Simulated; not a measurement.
# Bands by layer and vacuum level of the (111) face of rock-salt SnS (slab Sn5S6), part 3 of 3

Aim: the bands that angle-resolved photoemission would see on the (111) face of rock-salt SnS (slab Sn5S6), and the vacuum level.

DFT, PBEsol, plane-wave PAW, default files, scalar-relativistic (the session's first sound run).

So far, work function, upper face (eV): step 3 (relaxation) 5.70; step 4 (layer-resolved bands, DOS and potential) 5.70.

### Step 5. With spin–orbit coupling

This step: DFT, PBEsol, plane-wave PAW, default files, with spin-orbit coupling.

Spin–orbit coupling splits and shifts levels of heavy atoms, so the bands are solved again with spinors.

input.yaml reads:

```yaml
crystal:
  lattice:
    - [4.1012193309, 0.0, 0.0]
    - [2.0506096654, 3.551760127, 0.0]
    - [0.0, 0.0, 29.7431578065]
  atoms:
    - { symbol: S, position: [0.0, 0.0, 0.7634070836] }
    - { symbol: Sn, position: [0.6666666667, 0.6666666667, 0.7227900711] }
    - { symbol: S, position: [0.3333333333, 0.3333333333, 0.6600733041] }
    - { symbol: Sn, position: [0.0, 0.0, 0.612584937] }
    - { symbol: S, position: [0.6666666667, 0.6666666667, 0.556292469] }
    - { symbol: Sn, position: [0.3333333333, 0.3333333333, 0.5] }
    - { symbol: S, position: [0.0, 0.0, 0.443707531] }
    - { symbol: Sn, position: [0.6666666667, 0.6666666667, 0.387415063] }
    - { symbol: S, position: [0.3333333333, 0.3333333333, 0.3399266959] }
    - { symbol: Sn, position: [0.0, 0.0, 0.2772099289] }
    - { symbol: S, position: [0.6666666667, 0.6666666667, 0.2365929164] }
kpoints:
  mp_grid: { grid: [12, 12, 1] }
  band_path:
    path:
      - [0.6666666666667, 0.3333333333333, 0.0]
      - [0.0, 0.0, 0.0]
      - [0.5, 0.0, 0.0]
      - [0.6666666666667, 0.3333333333333, 0.0]
    npoints: 20
scf:
  occupations: { method: fermi_dirac, width: 0.05 }
  n_extra_bands: 30
hamiltonian:
  xc: pbesol
  pseudopotentials: { kind: paw_fr }
output:
  forces: true
  write_potential: true
  volumetric_format: []
  fatbands: true
magnetization:
  noncollinear: true
  spin_orbit: true
```

Launch:

```
dft run input.yaml --threads 2 --pin off --max-ram 6144MiB --backend cpu --events-out ev --progress --plain --runs-dir out
```

Numbers of over 12 decimals in the logs are rounded to 6 here.

The log of the run:

```text
[...]
non-collinear run that drives no moment, with spin-orbit: no starting moment large enough to seed its density (crystal.atoms[].spin), no starting occupations that ask for one, no magnetisation constraint and no magnetic field, so the semilocal B_xc is pinned to zero
Crystal: 11 atoms, lattice volume = 433.255 Å³
Basis set: ecut = 420 eV, 8391 PW (Γ), exchange–correlation on 60×60×400 points (8 copies of the dense FFT grid, shifted against one another)
Bands: 136, of which v1, the nominal top of the filled ones, is band 106 counted from 1 (105 counted from 0)
Symmetry: 12 space group operations + 12 with time reversal
[...]
k-points: 19 of 144
Projection manifold: j_resolved (fully-relativistic pseudo-atomic orbitals)
[...]
SCF iter   1: F=—  HF=-35074.364903 eV  |F-HF|=—  |Δ(HF+E_count)|=         —  Δρ=2.42e-2  dr2=7.35e0  dr2_m=0.00e0 (ungated)  ethr=3.10e-3  |M|=0.00e0 ∫|m|=0.00e0 μB  |m|>n=0.0e0 m-floor=0.0e0 τ_xc=0.0e0  β_m=1.00  ⟨swp⟩=6.2  Hψ=5945  notcnv=0  defer=222
[...]
spin=Noncollinear: LDOS preconditioning applied to the charge; magnetization (m_x, m_y, m_z) channels mix plain (no charge-response kernel on spin).
SCF iter   2: F=—  HF=-35073.015796 eV  |F-HF|=—  |Δ(HF+E_count)|=    1.35e0  Δρ=1.08e-2  dr2=1.27e0  dr2_m=0.00e0 (ungated)  ethr=3.10e-3  |M|=0.00e0 ∫|m|=0.00e0 μB  |m|>n=0.0e0 m-floor=0.0e0 τ_xc=0.0e0  β_m=0.98  ⟨swp⟩=3.2  Hψ=2165  notcnv=0  defer=424
[...]
SCF iter  12: F=-35072.802455 eV  HF=-35072.802455 eV  |F-HF|=1.31e-9  |Δ(HF+E_count)|=   1.70e-8  Δρ=9.40e-7  dr2=1.56e-8  dr2_m=0.00e0 (ungated)  ethr=9.43e-11  |M|=0.00e0 ∫|m|=0.00e0 μB  |m|>n=0.0e0 m-floor=0.0e0 τ_xc=0.0e0  ⟨swp⟩=19.9  Hψ=11667  notcnv=0
SCF 1 converged in 12 iterations: F = -35072.802455 eV  dr2 = 1.56e-8
[...]
SCF converged after 12 iterations
Magnetization: |M| = 0.0000 μB,  M = (+0.0000, +0.0000, +0.0000) μB
Absolute magnetization: 0.0000 μB (∫|m|)
  site 0: m = (+0.0000, +0.0000, +0.0000) μB, |m| = 0.0000 μB  (R = 1.10 Å)
  site 1: m = (+0.0000, +0.0000, +0.0000) μB, |m| = 0.0000 μB  (R = 1.10 Å)
  site 2: m = (+0.0000, +0.0000, +0.0000) μB, |m| = 0.0000 μB  (R = 1.14 Å)
  site 3: m = (+0.0000, +0.0000, +0.0000) μB, |m| = 0.0000 μB  (R = 1.14 Å)
  site 4: m = (+0.0000, +0.0000, +0.0000) μB, |m| = 0.0000 μB  (R = 1.20 Å)
  site 5: m = (+0.0000, +0.0000, +0.0000) μB, |m| = 0.0000 μB  (R = 1.20 Å)
  site 6: m = (+0.0000, +0.0000, +0.0000) μB, |m| = 0.0000 μB  (R = 1.20 Å)
  site 7: m = (+0.0000, +0.0000, +0.0000) μB, |m| = 0.0000 μB  (R = 1.14 Å)
  site 8: m = (+0.0000, +0.0000, +0.0000) μB, |m| = 0.0000 μB  (R = 1.14 Å)
  site 9: m = (+0.0000, +0.0000, +0.0000) μB, |m| = 0.0000 μB  (R = 1.10 Å)
  site 10: m = (+0.0000, +0.0000, +0.0000) μB, |m| = 0.0000 μB  (R = 1.10 Å)
Free energy (F): -35072.802455 eV
[...]
Internal energy: -35072.739946 eV  (E = F + TS)
E sigma→0 (E₀):  -35072.771201 eV
Entropy (-TS):   -0.062509 eV (-5.683 meV/atom)
Fermi energy:    2.676111 eV
[...]
--- Forces (eV/Å), atoms counted from 1 ---
  atom   1  S     -0.00000000    -0.00000000     0.00437490
  atom   2  Sn     0.00000000     0.00000000    -0.01289313
  atom   3  S     -0.00000000    -0.00000000     0.00265773
  atom   4  Sn     0.00000000     0.00000000    -0.04981050
  atom   5  S     -0.00000000    -0.00000000    -0.28404569
  atom   6  Sn    -0.00000000     0.00000000     0.00000000
  atom   7  S      0.00000000     0.00000000     0.28404569
  atom   8  Sn    -0.00000000    -0.00000000     0.04981050
  atom   9  S      0.00000000     0.00000000    -0.00265773
  atom  10  Sn    -0.00000000    -0.00000000     0.01289313
  atom  11  S      0.00000000     0.00000000    -0.00437490
  max |Σ_I F_I| component: 2.86e-17 eV/Å
--- Band table (eV; the first three rows and the last of 19) ---
  k-point 0: bands = [... 102 lower, 2.1276, 2.1276, 2.3812, 2.3812, 2.5837, 2.5837, 2.8579, 2.8579, ... 26 higher]
  k-point 1: bands = [... 102 lower, 2.3221, 2.3221, 2.5630, 2.5630, 2.6475, 2.6475, 3.2224, 3.2224, ... 26 higher]
  k-point 2: bands = [... 102 lower, 2.1931, 2.1931, 2.5740, 2.5740, 2.7192, 2.7192, 3.7631, 3.7631, ... 26 higher]
  k-point 18: bands = [... 102 lower, 1.9536, 1.9536, 2.4535, 2.4535, 2.4838, 2.4838, 5.0609, 5.0609, ... 26 higher]
```

The job ended after 29 min (2 threads of Arm Neoverse V1, shared host; peak memory 3.9 GiB; 58 min of CPU time).

This step gave:

| Property | Result |
| --- | --- |
| free energy | -35072.8025 eV |
| energy at zero smearing | -35072.7712 eV |
| smearing term TS | 0.06251 eV |
| Fermi energy | 2.676 eV |
| work function, upper face | 5.692 eV |
| work function, lower face | 5.692 eV |

Electronic bands along the path, in eV, zero at the Fermi level; # counts the bands kept:

```csv
point,#31,#32,#33,#34,#35,#36,#37,#38
K,-0.72,-0.72,-0.22,-0.22,-0.19,-0.19,2.38,2.38
halfway,-0.52,-0.52,-0.04,-0.04,0.14,0.14,1.72,1.72
Γ,-0.55,-0.55,-0.29,-0.29,-0.09,-0.09,0.18,0.18
halfway,-0.56,-0.56,-0.12,-0.12,0.17,0.17,1.33,1.33
M,-1.27,-1.27,-0.29,-0.29,0.69,0.69,0.86,0.86
halfway,-0.54,-0.54,-0.05,-0.05,0.10,0.10,1.64,1.64
K,-0.72,-0.72,-0.22,-0.22,-0.19,-0.19,2.38,2.38
```

Side by side:

```csv
quantity,this run,base run,difference
"work function, upper face (eV)",5.6923,5.6972,-0.00490
"work function, lower face (eV)",5.6923,5.6972,-0.00490
```

Of the bands kept, 4 cross the Fermi level on this path (spinor bands, one electron each).

### Step 6. Other settings: accuracy = "high"

This step: DFT, PBEsol, plane-wave PAW, default files, scalar-relativistic; changed: accuracy = "high".

Some settings are changed to see whether the read-outs move.

Changes to input.yaml since step 5:

```diff
@@ -19,15 +19,8 @@
   mp_grid: { grid: [12, 12, 1] }
-  band_path:
-    path:
-      - [0.6666666666667, 0.3333333333333, 0.0]
-      - [0.0, 0.0, 0.0]
-      - [0.5, 0.0, 0.0]
-      - [0.6666666666667, 0.3333333333333, 0.0]
-    npoints: 20
 scf:
   occupations: { method: fermi_dirac, width: 0.05 }
-  n_extra_bands: 30
+  n_extra_bands: 15
 hamiltonian:
   xc: pbesol
-  pseudopotentials: { kind: paw_fr }
+  pseudopotentials: { kind: paw }
 output:
@@ -36,5 +29,7 @@
   volumetric_format: []
-  fatbands: true
-magnetization:
-  noncollinear: true
-  spin_orbit: true
+  dos:
+    projected: true
+    de: 0.05
+    e_range: [-30, 12]
+    method: { smearing: { sigma: 0.15, scheme: gaussian } }
+accuracy: high
```

The log of the run:

```text
[...]
Crystal: 11 atoms, lattice volume = 433.255 Å³
Basis set: ecut = 420 eV, 8391 PW (Γ), exchange–correlation on 64×64×450 points (8 copies of the dense FFT grid, shifted against one another)
Bands: 68, of which v1, the nominal top of the filled ones, is band 53 counted from 1 (52 counted from 0)
Symmetry: 12 space group operations
[...]
k-points: 19 of 144
[...]
SCF iter   1: F=—  HF=-35062.428206 eV  |F-HF|=—  |Δ(HF+E_count)|=         —  Δρ=5.16e-3  dr2=4.75e-1  ethr=1.77e-3  ⟨swp⟩=7.8  Hψ=5758  notcnv=0  defer=59
[...]
SCF iter  11: F=-35062.360841 eV  HF=-35062.360841 eV  |F-HF|=1.03e-9  |Δ(HF+E_count)|=   1.72e-9  Δρ=6.77e-7  dr2=5.11e-9  ethr=9.43e-11  ⟨swp⟩=18.5  Hψ=10690  notcnv=0
SCF 1 converged in 11 iterations: F = -35062.360841 eV  dr2 = 5.11e-9
[...]
SCF converged after 11 iterations
Free energy (F): -35062.360841 eV
[...]
Internal energy: -35062.297463 eV  (E = F + TS)
E sigma→0 (E₀):  -35062.329152 eV
Entropy (-TS):   -0.063378 eV (-5.762 meV/atom)
Fermi energy:    2.679384 eV
[...]
--- Forces (eV/Å), atoms counted from 1 ---
  atom   1  S     -0.00000000    -0.00000000     0.00572161
  atom   2  Sn     0.00000000     0.00000000    -0.00869291
  atom   3  S     -0.00000000    -0.00000000     0.00270169
  atom   4  Sn     0.00000000     0.00000000    -0.04770917
  atom   5  S     -0.00000000    -0.00000000    -0.28756004
  atom   6  Sn    -0.00000000    -0.00000000     0.00000000
  atom   7  S      0.00000000     0.00000000     0.28756004
  atom   8  Sn    -0.00000000    -0.00000000     0.04770917
  atom   9  S      0.00000000     0.00000000    -0.00270169
  atom  10  Sn    -0.00000000    -0.00000000     0.00869291
  atom  11  S      0.00000000     0.00000000    -0.00572161
  max |Σ_I F_I| component: 4.94e-17 eV/Å
--- Band table (eV; the first three rows and the last of 19) ---
  k-point 0: bands = [... 49 lower, 1.3045, 1.7067, 2.1273, 2.3828, 2.5885, 2.8893, 4.2238, 4.3774, ... 11 higher]
  k-point 1: bands = [... 49 lower, 1.4377, 1.9257, 2.3207, 2.5655, 2.6495, 3.2524, 3.7482, 4.3405, ... 11 higher]
  k-point 2: bands = [... 49 lower, 1.6207, 1.8469, 2.1910, 2.5774, 2.7189, 3.7944, 4.2930, 4.6533, ... 11 higher]
  k-point 18: bands = [... 49 lower, 1.6586, 1.9465, 1.9465, 2.4685, 2.4685, 5.1423, 5.1423, 5.2095, ... 11 higher]
```

Elapsed: 29 s, on 2 threads; peak memory 1.1 GiB.

Numbers from this step:

```
free energy               : -35062.3608 eV
energy at zero smearing   : -35062.3292 eV
smearing term TS          : 0.06338 eV
Fermi energy              : 2.679 eV
work function, upper face : 5.697 eV
work function, lower face : 5.697 eV
```

Maxima picked by a test of local sharpness, so broad peaks and shoulders can be missing; peaks within 0.45 eV of a curve's cut are left out. Valence peaks, by row, the first 40 of 43 rows:

```csv
photon energy (eV),binding energy (eV),height (% of the maximum within 13 eV),main shell,its share (%)
21.2,7.3,22.54,S 3p,93.17
21.2,7,22.52,S 3p,92.8
21.2,3.7,71.09,S 3p,81.42
21.2,3.05,85.98,S 3p,86.26
21.2,2.5,96.07,S 3p,90.8
21.2,2.1,100,S 3p,94.04
21.2,0.65,33.46,S 3p,89.51
21.2,0.15,35.31,S 3p,85.71
60,21.3,15922,Sn 4d,99.99
60,12.2,90.02,S 3s,84.56
60,6.95,30.27,S 3p,59.2
60,3.7,50.88,S 3p,87.67
60,2.1,100,S 3p,92.08
60,0.65,29.01,S 3p,85.92
60,0.15,37.56,S 3p,84.93
250,21.35,2966,Sn 4d,99.92
250,12.55,88.79,S 3s,93.08
250,12.2,86.1,S 3s,93.78
250,6.95,39.62,S 3p,51.61
250,3.7,62.85,S 3p,89.07
250,2.1,100,S 3p,94.54
250,0.6,35.31,S 3p,82.95
250,0.15,38.84,S 3p,79.41
1487,21.35,4230,Sn 4d,99.97
1487,12.55,100,S 3s,89.13
1487,7,38.07,Sn 5s,66.09
1487,5.45,10.72,S 3p,33.16
1487,3.75,31.97,S 3p,58.2
1487,3.1,36.34,S 3p,64.14
1487,2.55,37.71,S 3p,70.44
1487,2.1,37.29,S 3p,75.3
1487,0.6,21.06,S 3p,44.96
1487,0.15,22.75,Sn 5s,39.66
5950,21.4,1729,Sn 4d,99.94
5950,12.6,100,S 3s,85.63
5950,7.3,59.24,Sn 5s,88.94
5950,7,59.17,Sn 5s,86.18
5950,5.5,11.67,Sn 5s,44.11
5950,4.85,15.96,Sn 5p,52.07
5950,3.75,23.71,Sn 5p,56.23
```

Spectra as before, but with a recipe of its own (widths, and in some runs the light), which changes peak heights and what is resolved: Gaussian 0.2 eV, Lorentzian 0.1 eV plus 0 times the binding energy, unpolarised light, analyser at 45°, emission 45° from the normal, Fermi edge at 20 K; some photon energies differ too.

The work function move by 0.00 eV at most against the base run, and the converged energy is the same to the last digits.

### Step 7. Outcome

| Property | Result |
| --- | --- |
| work function | 5.70 eV |
| states held at the top | -2.03 eV at Γ (48 % on each face); -2.03 eV at Γ (49 % on each face) |

In words: The Fermi level of the (111) face of rock-salt SnS (slab Sn5S6) lies 5.70 eV below the vacuum. 2 levels of weight over 0.3 between −3.0 and 3.0 eV at the labelled points keep to the outer layers (over 36 % in the top region, under 6 % in the middle), as surface states do; of these the nearest to the zero is at -2.03 eV (Γ). At 21.2 eV the valence spectrum has its highest listed peaks within 10.8 eV at 0.4 eV (S 3p) and 2.3 eV (S 3p). At 1486.7 eV the valence spectrum has its highest listed peaks within 13 eV at 2.5 eV (S 3p), 7.1 eV (Sn 5s) and 12.4 eV (S 3s), and the deeper Sn 4d line at 21.4 eV is higher still (without the spin–orbit splitting that a measurement shows). The shell named is the one with most of the intensity, cross sections included, not always the one with most states there. In the main run, from 1486.7 eV towards hard X-rays the Sn 5s share grows by 9 points, as its cross section falls more slowly with photon energy than those of the shells it gains on. With spin-orbit coupling on, the work function stays within 0.02 eV. Semilocal functionals put filled localised shells such as Sn 4d too near the top of the filled states. Small or evenly spaced maxima in the DOS and spectra can be ripples of the k-mesh or the slab's few quantum-well levels.

[Logs are printed without paths, hosts, clocks, repeated set-up lines and the standing remarks that a program may print on its own settings, such as how far it seeks lower states.]

[Hosts, paths, dates, database ids (printed as entryN), source tags and the programs' standing remarks are cut or masked in the printed files.]

[Maps of the electrostatic potential energy from the program leave out the sawtooth potential of an applied field or a dipole correction, so their vacuum need not be flat; work functions include it.]
